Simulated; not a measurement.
In doubt: one-shot GW on d or f shells is unsure (in some of the runs), so the values of those runs are not to be relied on.

Consider Ba2CeSnO6 (Fm-3m).

```
Ba Ce Sn O
1.0
     0.00000    4.32949    4.32949
     4.32949    0.00000    4.32949
     4.32949    4.32949    0.00000
Ba Ce Sn O
2 1 1 6
Direct
  0.25000 0.25000 0.25000
  0.75000 0.75000 0.75000
  0.00000 0.00000 0.00000
  0.50000 0.50000 0.50000
  0.74213 0.25787 0.25787
  0.25787 0.74213 0.74213
  0.25787 0.74213 0.25787
  0.74213 0.25787 0.74213
  0.25787 0.25787 0.74213
  0.74213 0.74213 0.25787
```

The cell and positions are those that the Materials Project relaxed with its own functionals (PBE, PBE+U or r2SCAN), kept fixed. Spin-orbit coupling is left out unless a run names it.

Gaps computed with an electronic-structure code without a self-energy: PBEsol 2.18 eV, PBE 2.19 eV and HSE06 4.15 eV.

Q: What gap should G0W0 on PBE give (4×4×4 mesh, 890 empty bands, screening to 180 eV, PAW set soft_1 files)?

About 4.72 eV: on its mesh the run moves the gap from 2.19 eV by +2.53 eV. A band edge moves to another state on the way. Among the scalar-relativistic levels given, HSE06 is nearest (−0.57 eV). Bands and cutoff are finite, so the gap is not at the basis limit. The miss can reach some tenths of an eV and take either sign; the mesh is an error of its own. Empty 4f levels lie among the conduction bands. Their place in the start is unsure; it enters the screening, and the edge itself where they lie low. The runs have no spin polarisation. For a closed low-spin shell that is the natural state; where a d or f shell is open it is a constraint, and the gap is then not the crystal's own. The compound holds f electrons or empty f levels, where one-shot G0W0 is unsure. The many-body steps are scalar-relativistic: spin-orbit coupling is not in them. The program marks a band-edge row as in doubt, so the gap is less sure than its digits.

Measured cost of this study's runs, whether or not they are used above (Ba2CeSnO6, 10 atoms, cutoff 420 eV), all on 1 × NVIDIA H100 80GB HBM3 (shared by up to 6 runs) with 2 threads of AMD EPYC 7R13 (Zen 3), shared host:

| run | level | k-mesh | empty bands | screening cutoff | frequencies | wall time |
| --- | --- | --- | --- | --- | --- | --- |
| SCF and bands | PBE | 6×6×6 | – | – | – | 11 s |
| G0W0 | PBE | 4×4×4 | 890 | 180 eV | contour deformation | 55 s |
| SCF and bands | HSE06 | 4×4×4 | – | – | – | 46 s |
| SCF and bands | PBEsol | 6×6×6 | – | – | – | 4.2 s |

[Paths, hosts, dates, memory and timing lines, banners, echoed tables and standing remarks are left out of the program output.]

[Logs are printed without paths, hosts, clocks, repeated set-up lines and the standing remarks that a program may print on its own settings, such as how far it seeks lower states.]

[Runs of the session that timed out or met a known fault of the program may be left out.]

[Cells called generated may have been cut or substituted from an entry of the Crystallography Open Database or the Materials Project.]

[Hosts, paths, dates, database ids (printed as entryN), source tags and the programs' standing remarks are cut or masked in the printed files.]
